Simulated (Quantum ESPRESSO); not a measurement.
# BeSe under uniaxial strain along [110]

How do the gap, the valleys and the masses of BeSe change under stress along [110]? The cell was relaxed beforehand at this level; its volume lies 6.7 % over that of the starting entry.

Calculated with Quantum ESPRESSO 7.5; DFT PBE, scalar-relativistic, plane waves, GBRV ultrasoft pseudopotentials.

The database entry behind the starting cell differs from later determinations by our own check (about 1.3 % short), so it need not match the best structure at ambient conditions.

## (1) Set-up

Symmetry: F-43m, No. 216, cubic system. The conventional cell has a = 5.181 Å, b = 5.181 Å, c = 5.181 Å, α = 90.00°, β = 90.00°, γ = 90.00°. Nearest to Be lie 4 Se at 2.24 Å. Nearest to Se lie 4 Be at 2.24 Å. Farther neighbours and most contacts between anions are not listed.

## (2) Ground state

The ground state of the cell from which the strained cells are made.

scf.in reads:

```
&CONTROL
  calculation = 'scf'
  prefix      = 'x'
  outdir      = './tmp'
  pseudo_dir  = './pseudo'
  tprnfor     = .true.
  tstress     = .true.
/
&SYSTEM
  ibrav       = 0
  nat         = 2
  ntyp        = 2
  ecutwfc     = 45.0
  ecutrho     = 270.0
  occupations = 'fixed'
  nbnd        = 7
/
&ELECTRONS
  conv_thr         = 1.0d-12
  mixing_beta      = 0.7
  electron_maxstep = 100
/
ATOMIC_SPECIES
 Be      9.0122  Be.upf
 Se     78.9710  Se.upf
CELL_PARAMETERS angstrom
     0.000000000    2.590612670    2.590612670
     2.590612670    0.000000000    2.590612670
     2.590612670    2.590612670    0.000000000
ATOMIC_POSITIONS crystal
 Be     0.000000000   0.000000000   0.000000000
 Se     0.750000000   0.750000000   0.750000000
K_POINTS automatic
 6 6 6 0 0 0
```

Started as:

```bash
$ OMP_NUM_THREADS=1 mpirun -n 4 pw.x -nk 4 -in scf.in > scf.out
```

What it wrote:

```text
Program PWSCF v.7.5

     This program is part of the open-source Quantum ESPRESSO suite
     for quantum simulation of materials; please cite
         "P. Giannozzi et al., J. Phys.:Condens. Matter 21 395502 (2009);
         "P. Giannozzi et al., J. Phys.:Condens. Matter 29 465901 (2017);
         "P. Giannozzi et al., J. Chem. Phys. 152 154105 (2020);
     in publications or presentations arising from this work. More details at

     Message from routine setup:
[...]
Total force =     0.000000     Total SCF correction =     0.000000

     Computing stress (Cartesian axis) and pressure

          total   stress  (Ry/bohr**3)                   (kbar)     P=        0.29
   0.00000200   0.00000000   0.00000000            0.29        0.00        0.00
   0.00000000   0.00000200   0.00000000            0.00        0.29        0.00
   0.00000000   0.00000000   0.00000200            0.00        0.00        0.29

     Writing all to output data dir ./tmp/x.save/ :
     XML data file, charge density, pseudopotentials, collected wavefunctions

   JOB DONE.
[key lines of the parts left out:]
!    total energy              =     -71.96587787 Ry
convergence has been achieved in   9 iterations
```

Run time: 2.6 s. Hardware: 4 MPI ranks of Arm Neoverse V1, shared host; peak memory 0.08 GiB.

A gap read on the k-mesh alone can miss the band edges.

This step gave:

| Quantity | Value |
| --- | --- |
| free energy | -979.1456 eV |
| energy per atom | -489.5728 eV |
| volume per atom | 17.39 Å³ |
| pressure | 0.02900 GPa |
| gap on the ground-state mesh | 2.669 eV |

At this level the gap is 2.67 eV on the k-mesh of the self-consistent run, which can miss the band edges.

## (3) Cell, strain +0 %

The unstrained member of the series.

relax.in reads:

```
&CONTROL
  calculation   = 'relax'
  prefix        = 'x'
  outdir        = './tmp'
  pseudo_dir    = './pseudo'
  tprnfor       = .true.
  tstress       = .true.
  forc_conv_thr = 1.5d-04
  etot_conv_thr = 1.0d-06
  nstep         = 40
/
&SYSTEM
  ibrav       = 0
  nat         = 2
  ntyp        = 2
  ecutwfc     = 45.0
  ecutrho     = 270.0
  occupations = 'smearing'
  smearing    = 'gaussian'
  degauss     = 0.001
/
&ELECTRONS
  conv_thr         = 1.0d-10
  mixing_beta      = 0.7
  electron_maxstep = 100
/
&IONS
/
ATOMIC_SPECIES
 Be      9.0122  Be.upf
 Se     78.9710  Se.upf
CELL_PARAMETERS angstrom
    -0.000144476    2.590757146    2.590997941
     2.590757146   -0.000144476    2.590997941
     2.590612670    2.590612670    0.000000000
ATOMIC_POSITIONS crystal
 Be     0.000000000   0.000000000   0.000000000
 Se     0.750000000   0.750000000   0.750000000
K_POINTS automatic
 6 6 6 0 0 0
```

Started as:

```bash
$ OMP_NUM_THREADS=1 mpirun -n 4 pw.x -nk 4 -in relax.in > relax.out
```

What it wrote:

```text
[banner, memory and clock lines left out]
Program PWSCF v.7.5

     Message from routine setup:
     using ibrav=0 with symmetry is DISCOURAGED, use correct ibrav instead

     G-vector sticks info

     bravais-lattice index     =            0
     lattice parameter (alat)  =       6.9241  a.u.
     unit-cell volume          =     234.7184 (a.u.)^3
     number of atoms/cell      =            2
     number of atomic types    =            2
[...]
Gradient error          =      1.7E-05 Ry/Bohr

     bfgs converged in   1 scf cycles and   0 bfgs steps
     (criteria: energy <  1.0E-06 Ry, force <  1.5E-04 Ry/Bohr)

     End of BFGS Geometry Optimization

     Final energy             =     -71.9658779419 Ry
Begin final coordinates

ATOMIC_POSITIONS (crystal)
Be               0.0000000000        0.0000000000        0.0000000000
Se               0.7500000000        0.7500000000        0.7500000000
End final coordinates

     XML data file, charge density, pseudopotentials, collected wavefunctions
[key lines of the parts left out:]
!    total energy              =     -71.96587794 Ry
the Fermi energy is     6.4353 ev
convergence has been achieved in   7 iterations
```

Run time: 3.9 s. Hardware: 4 MPI ranks; peak memory 0.08 GiB; 15 s of CPU time.

No atom moved by 0.005 Å in the relaxation.

The pressure is 0.01 GPa.

## (4) Band edges, strain +0 %

Central differences along 13 directions give the curvature at each extremum. Two step lengths are used, which the caption names.

bands.in reads:

```
&CONTROL
  verbosity = 'high'
  calculation   = 'bands'
  prefix        = 'x'
  outdir        = './tmp'
  pseudo_dir    = './pseudo'
/
&SYSTEM
  nbnd = 13
  ibrav       = 0
  nat         = 2
  ntyp        = 2
  ecutwfc     = 45.0
  ecutrho     = 270.0
  occupations = 'smearing'
  smearing    = 'gaussian'
  degauss     = 0.001
/
&ELECTRONS
  diago_full_acc = .true.
  diago_thr_init = 1.0d-9
  conv_thr         = 1.0d-10
  mixing_beta      = 0.7
  electron_maxstep = 100
/
ATOMIC_SPECIES
 Be      9.0122  Be.upf
 Se     78.9710  Se.upf
CELL_PARAMETERS angstrom
    -0.000144476    2.590757146    2.590997941
     2.590757146   -0.000144476    2.590997941
     2.590612670    2.590612670    0.000000000
ATOMIC_POSITIONS crystal
 Be     0.000000000   0.000000000   0.000000000
 Se     0.750000000   0.750000000   0.750000000
K_POINTS crystal
 159
   0.000000000 -0.500000000 -0.500000000 1
  -0.000000920 -0.483506728 -0.483507648 1
   0.016493272 -0.500000920 -0.483507648 1
   0.016494805 -0.483505195 -0.500000000 1
   0.011661854 -0.488338146 -0.476676291 1
  -0.011663155 -0.488336845 -0.500000000 1
   0.011662938 -0.476673907 -0.488338146 1
  -0.011664239 -0.500001084 -0.488338146 1
      [... 151 more points cut here ...]
```

Started as:

```bash
$ OMP_NUM_THREADS=1 mpirun -n 4 pw.x -nk 4 -in bands.in > bands.out
```

What it wrote:

```text
[banner, memory and clock lines left out]
Program PWSCF v.7.5

     Atomic positions and unit cell read from directory:
     ./tmp/x.save/

     Message from routine setup:
     using ibrav=0 with symmetry is DISCOURAGED, use correct ibrav instead

     G-vector sticks info

     bravais-lattice index     =            0
     lattice parameter (alat)  =       6.9241  a.u.
     unit-cell volume          =     234.7184 (a.u.)^3
     number of atoms/cell      =            2
     number of atomic types    =            2
     number of electrons       =        10.00
[...]
k =-0.7071 0.0233 0.0000 (  1176 PWs)   bands (ev):

   -94.3903  -6.7433   0.2306   2.6005   2.6022   7.8810   9.4304  16.7134
    16.7254  19.5180  19.7498  21.3553  21.4798

          k =-0.7071-0.0000 0.0233 (  1176 PWs)   bands (ev):

   -94.3903  -6.7433   0.2306   2.6003   2.6023   7.8810   9.4304  16.7134
    16.7253  19.5180  19.7497  21.3558  21.4800

     [... levels at further points cut ...]
          k = 0.0101-0.0101-0.0101 (  1243 PWs)   bands (ev):

   -94.3904  -8.4695   5.1667   5.1862   5.1868   9.4127  10.2148  10.2157
    10.2193  17.1155  17.6670  17.6691  19.6779

     XML data file, pseudopotentials, collected wavefunctions
```

Run time: 15 s. Hardware: 4 MPI ranks; peak memory 0.08 GiB; 58 s of CPU time.

Principal masses from central differences at 0.008 and 0.03 1/Å; none where several bands meet, where no mass tensor could be fitted or where the gap at the point is too small for a parabola; 0.04 and 0.08 1/Å away from Γ, extrapolated to zero step, since the plane-wave count jumps with k; further search points (duplicates, points on the flank of a listed extremum, points without a mass tensor) are left out. Band extrema:

| band | point | k1 | k2 | k3 | valleys in the zone | degeneracy | E - E_VBM (eV) | direct gap there (eV) | m1 (m_e) | m2 (m_e) | m3 (m_e) | DOS mass of one valley (m_e) | conductivity mass (m_e) | non-parabolicity (1/eV) |
| --- | --- | --- | --- | --- | --- | --- | --- | --- | --- | --- | --- | --- | --- | --- |
| conduction | (0,0.5,0.5) | 0 | 0.5 | 0.5 | 3 | 1 | 2.669 | 5.248 | 0.27 | 0.27 | 0.893 | 0.403 | 0.352 | - |
| valence | Γ | 0 | 0 | 0 | 1 | 3 | 0 | 4.21 | - | - | - | - | - | - |

The gap is 2.669 eV. Spin–orbit coupling, left out, would remix the top valence bands.

## (5) Cell, strain -0.5 %

The strain along the axis is imposed. The two axes across it are adjusted in a few runs until their stresses vanish, with the ions relaxed where symmetry leaves them free; the last run is shown.

The cell differs from the one that the last finished run ended in (c 3.664 → 3.645 Å; other edges change by under 0.2 %).

Changes to relax.in since step 3:

```diff
@@ -32,5 +32,5 @@
 CELL_PARAMETERS angstrom
-    -0.000144476    2.590757146    2.590997941
-     2.590757146   -0.000144476    2.590997941
-     2.590612670    2.590612670    0.000000000
+    -0.006838553    2.584498160    2.595823787
+     2.584498160   -0.006838553    2.595823787
+     2.577659607    2.577659607    0.000000000
 ATOMIC_POSITIONS crystal
```

Started as:

```bash
$ OMP_NUM_THREADS=1 mpirun -n 4 pw.x -nk 4 -in relax.in > relax.out
```

What it wrote:

```text
[banner, memory and clock lines left out]
Program PWSCF v.7.5

     Message from routine setup:
     using ibrav=0 with symmetry is DISCOURAGED, use correct ibrav instead

     G-vector sticks info

     bravais-lattice index     =            0
     lattice parameter (alat)  =       6.9222  a.u.
     unit-cell volume          =     234.0191 (a.u.)^3
     number of atoms/cell      =            2
     number of atomic types    =            2
[...]
bfgs converged in   4 scf cycles and   3 bfgs steps
     (criteria: energy <  1.0E-06 Ry, force <  1.5E-04 Ry/Bohr)

     End of BFGS Geometry Optimization

     Final energy             =     -71.9658482879 Ry

     File ./tmp/x.bfgs deleted, as requested
Begin final coordinates

ATOMIC_POSITIONS (crystal)
Be               0.0002772726        0.0002772726       -0.0002772726
Se               0.7497227274        0.7497227274        0.7502772726
End final coordinates

     XML data file, charge density, pseudopotentials, collected wavefunctions
[key lines of the parts left out:]
!    total energy              =     -71.96584829 Ry
the Fermi energy is     6.5011 ev
convergence has been achieved in   5 iterations
```

It took 9 s on 4 MPI ranks; peak memory 0.1 GiB; 36 s of CPU time.

Hardly anything moved in the relaxation; the energy changed by under 0.2 meV an atom.

With a free strain of +0.03 % and +0.20 %, built into this cell, the stress on the free axes is gone.

## (6) Band edges, strain -0.5 %

bands.in reads:

```
&CONTROL
  verbosity = 'high'
  calculation   = 'bands'
  prefix        = 'x'
  outdir        = './tmp'
  pseudo_dir    = './pseudo'
/
&SYSTEM
  nbnd = 13
  ibrav       = 0
  nat         = 2
  ntyp        = 2
  ecutwfc     = 45.0
  ecutrho     = 270.0
  occupations = 'smearing'
  smearing    = 'gaussian'
  degauss     = 0.001
/
&ELECTRONS
  diago_full_acc = .true.
  diago_thr_init = 1.0d-9
  conv_thr         = 1.0d-10
  mixing_beta      = 0.7
  electron_maxstep = 100
/
ATOMIC_SPECIES
 Be      9.0122  Be.upf
 Se     78.9710  Se.upf
CELL_PARAMETERS angstrom
    -0.006838553    2.584498160    2.595823787
     2.584498160   -0.006838553    2.595823787
     2.577659607    2.577659607    0.000000000
ATOMIC_POSITIONS crystal
 Be     0.000277273   0.000277273  -0.000277273
 Se     0.749722727   0.749722727   0.750277273
K_POINTS crystal
 159
   0.000000000  0.500000000  0.500000000 1
  -0.000043536  0.516453426  0.516409891 1
   0.016453426  0.499956464  0.516409891 1
   0.016525527  0.516525527  0.500000000 1
   0.011603545  0.511603545  0.523207090 1
  -0.011665114  0.511665114  0.500000000 1
   0.011654528  0.523319642  0.511603545 1
  -0.011716097  0.499949017  0.511603545 1
      [... 151 more points cut here ...]
```

Started as:

```bash
$ OMP_NUM_THREADS=1 mpirun -n 4 pw.x -nk 4 -in bands.in > bands.out
```

What it wrote:

```text
[banner, memory and clock lines left out]
Program PWSCF v.7.5

     Atomic positions and unit cell read from directory:
     ./tmp/x.save/

     Message from routine setup:
     using ibrav=0 with symmetry is DISCOURAGED, use correct ibrav instead

     G-vector sticks info

     bravais-lattice index     =            0
     lattice parameter (alat)  =       6.9222  a.u.
     unit-cell volume          =     234.0191 (a.u.)^3
     number of atoms/cell      =            2
     number of atomic types    =            2
     number of electrons       =        10.00
[...]
k = 0.7087 0.0252-0.0000 (  1178 PWs)   bands (ev):

   -94.3489  -6.7128   0.2581   2.6120   2.6166   7.8989   9.4493  16.7656
    16.7911  19.6009  19.8163  21.3930  21.5248

          k = 0.7087 0.0019 0.0233 (  1176 PWs)   bands (ev):

   -94.3489  -6.7128   0.2581   2.6102   2.6186   7.8989   9.4492  16.7703
    16.7810  19.6019  19.8141  21.4143  21.5361

     [... levels at further points cut ...]
          k = 0.0101-0.0101-0.0101 (  1243 PWs)   bands (ev):

   -94.3490  -8.4545   5.1873   5.2060   5.2477   9.4661  10.2182  10.2585
    10.2769  17.1657  17.6604  17.7612  19.6679

     XML data file, pseudopotentials, collected wavefunctions
```

It took 14 s on 4 MPI ranks; peak memory 0.1 GiB.

Principal masses from central differences at 0.008 and 0.03 1/Å; none where several bands meet, where no mass tensor could be fitted or where the gap at the point is too small for a parabola; 0.04 and 0.08 1/Å away from Γ, extrapolated to zero step, since the plane-wave count jumps with k; none for the valence maximum, since another band lies close below it and the curvature changes within a few kT or between the two step lengths. Band extrema:

| band | point | k1 | k2 | k3 | valleys in the zone | degeneracy | E - E_VBM (eV) | direct gap there (eV) | m1 (m_e) | m2 (m_e) | m3 (m_e) | DOS mass of one valley (m_e) | conductivity mass (m_e) | non-parabolicity (1/eV) |
| --- | --- | --- | --- | --- | --- | --- | --- | --- | --- | --- | --- | --- | --- | --- |
| conduction | (0,0.5,0.5) | 0 | 0.5 | 0.5 | 2 | 1 | 2.626 | 5.25 | 0.27 | 0.271 | 0.889 | 0.402 | 0.352 | - |
| conduction | (0.5,0.5,0) | 0.5 | 0.5 | 0 | 1 | 1 | 2.654 | 5.218 | 0.26 | 0.278 | 0.898 | 0.402 | 0.35 | - |
| valence | Γ | 0 | 0 | 0 | 1 | 1 | 0 | 4.202 | - | - | - | - | - | - |

The gap is 2.626 eV, -43 meV against the first member of the series.

## (7) Cell, strain +0.5 %

The cell differs from the one that the last finished run ended in (c 3.645 → 3.682 Å, α 60.2 → 59.8°, β 60.2 → 59.8°; other edges change by under 0.2 %).

Changes to relax.in since step 5:

```diff
@@ -32,5 +32,5 @@
 CELL_PARAMETERS angstrom
-    -0.006838553    2.584498160    2.595823787
-     2.584498160   -0.006838553    2.595823787
-     2.577659607    2.577659607    0.000000000
+     0.006524691    2.597041043    2.586065813
+     2.597041043    0.006524691    2.586065813
+     2.603565733    2.603565733    0.000000000
 ATOMIC_POSITIONS crystal
```

Started as:

```bash
$ OMP_NUM_THREADS=1 mpirun -n 4 pw.x -nk 4 -in relax.in > relax.out
```

What it wrote:

```text
[banner, memory and clock lines left out]
Program PWSCF v.7.5

     Message from routine setup:
     using ibrav=0 with symmetry is DISCOURAGED, use correct ibrav instead

     G-vector sticks info

     bravais-lattice index     =            0
     lattice parameter (alat)  =       6.9259  a.u.
     unit-cell volume          =     235.4079 (a.u.)^3
     number of atoms/cell      =            2
     number of atomic types    =            2
[...]
bfgs converged in   4 scf cycles and   3 bfgs steps
     (criteria: energy <  1.0E-06 Ry, force <  1.5E-04 Ry/Bohr)

     End of BFGS Geometry Optimization

     Final energy             =     -71.9658538740 Ry

     File ./tmp/x.bfgs deleted, as requested
Begin final coordinates

ATOMIC_POSITIONS (crystal)
Be              -0.0002593845       -0.0002593845        0.0002593845
Se               0.7502593845        0.7502593845        0.7497406155
End final coordinates

     XML data file, charge density, pseudopotentials, collected wavefunctions
[key lines of the parts left out:]
!    total energy              =     -71.96585387 Ry
the Fermi energy is     6.3954 ev
convergence has been achieved in   4 iterations
```

Elapsed: 8.7 s, on 4 MPI ranks; peak memory 0.1 GiB; 35 s of CPU time.

No atom moved by 0.005 Å in the relaxation.

With a free strain of -0.00 % and -0.18 %, built into this cell, the stress on the free axes is gone.

## (8) Band edges, strain +0.5 %

bands.in reads:

```
&CONTROL
  verbosity = 'high'
  calculation   = 'bands'
  prefix        = 'x'
  outdir        = './tmp'
  pseudo_dir    = './pseudo'
/
&SYSTEM
  nbnd = 13
  ibrav       = 0
  nat         = 2
  ntyp        = 2
  ecutwfc     = 45.0
  ecutrho     = 270.0
  occupations = 'smearing'
  smearing    = 'gaussian'
  degauss     = 0.001
/
&ELECTRONS
  diago_full_acc = .true.
  diago_thr_init = 1.0d-9
  conv_thr         = 1.0d-10
  mixing_beta      = 0.7
  electron_maxstep = 100
/
ATOMIC_SPECIES
 Be      9.0122  Be.upf
 Se     78.9710  Se.upf
CELL_PARAMETERS angstrom
     0.006524691    2.597041043    2.586065813
     2.597041043    0.006524691    2.586065813
     2.603565733    2.603565733    0.000000000
ATOMIC_POSITIONS crystal
 Be    -0.000259384  -0.000259384   0.000259384
 Se     0.750259384   0.750259384   0.749740616
K_POINTS crystal
 159
   0.000000000  0.500000000  0.500000000 1
   0.000041537  0.516533277  0.516574814 1
   0.016533277  0.500041537  0.516574814 1
   0.016463406  0.516463406  0.500000000 1
   0.011720163  0.511720164  0.523440327 1
  -0.011661421  0.511661421  0.500000000 1
   0.011670758  0.523332178  0.511720164 1
  -0.011612015  0.500049406  0.511720164 1
      [... 151 more points cut here ...]
```

Started as:

```bash
$ OMP_NUM_THREADS=1 mpirun -n 4 pw.x -nk 4 -in bands.in > bands.out
```

What it wrote:

```text
[banner, memory and clock lines left out]
Program PWSCF v.7.5

     Atomic positions and unit cell read from directory:
     ./tmp/x.save/

     Message from routine setup:
     using ibrav=0 with symmetry is DISCOURAGED, use correct ibrav instead

     G-vector sticks info

     bravais-lattice index     =            0
     lattice parameter (alat)  =       6.9259  a.u.
     unit-cell volume          =     235.4079 (a.u.)^3
     number of atoms/cell      =            2
     number of atomic types    =            2
     number of electrons       =        10.00
[...]
k = 0.7056 0.0216-0.0000 (  1187 PWs)   bands (ev):

   -94.4313  -6.7728   0.2034   2.5851   2.5933   7.8636   9.4123  16.6448
    16.6697  19.4358  19.6820  21.3189  21.4354

          k = 0.7056-0.0018 0.0233 (  1190 PWs)   bands (ev):

   -94.4313  -6.7729   0.2034   2.5869   2.5914   7.8637   9.4124  16.6534
    16.6663  19.4348  19.6831  21.2986  21.4273

     [... levels at further points cut ...]
          k = 0.0101-0.0101-0.0101 (  1243 PWs)   bands (ev):

   -94.4313  -8.4841   5.1285   5.1454   5.1668   9.3555  10.1561  10.1807
    10.2175  17.0669  17.5785  17.6733  19.6199

     XML data file, pseudopotentials, collected wavefunctions
```

Run time: 16 s. Hardware: 4 MPI ranks; peak memory 0.1 GiB.

Principal masses from central differences at 0.008 and 0.03 1/Å; none where several bands meet, where no mass tensor could be fitted or where the gap at the point is too small for a parabola; 0.04 and 0.08 1/Å away from Γ, extrapolated to zero step, since the plane-wave count jumps with k; none for the valence maximum, since another band lies close below it and the curvature changes within a few kT or between the two step lengths. Band extrema:

| band | point | k1 | k2 | k3 | valleys in the zone | degeneracy | E - E_VBM (eV) | direct gap there (eV) | m1 (m_e) | m2 (m_e) | m3 (m_e) | DOS mass of one valley (m_e) | conductivity mass (m_e) | non-parabolicity (1/eV) |
| --- | --- | --- | --- | --- | --- | --- | --- | --- | --- | --- | --- | --- | --- | --- |
| conduction | (0,0.5,0.5) | 0 | 0.5 | 0.5 | 2 | 1 | 2.67 | 5.24 | 0.27 | 0.27 | 0.898 | 0.403 | 0.352 | - |
| conduction | (0.5,0.5,0) | 0.5 | 0.5 | 0 | 1 | 1 | 2.641 | 5.216 | 0.264 | 0.281 | 0.89 | 0.404 | 0.354 | - |
| valence | Γ | 0 | 0 | 0 | 1 | 1 | 0 | 4.172 | - | - | - | - | - | - |

The gap is 2.641 eV, -28 meV against the first member of the series.

(Continued in part 2 of 3.)

[Launcher and loader lines and one remark on files are left out of these logs.]

[Logs are printed without paths, hosts, clocks, repeated set-up lines and the standing remarks that a program may print on its own settings, such as how far it seeks lower states.]

[Hosts, paths, dates, database ids (printed as entryN), source tags and the programs' standing remarks are cut or masked in the printed files.]
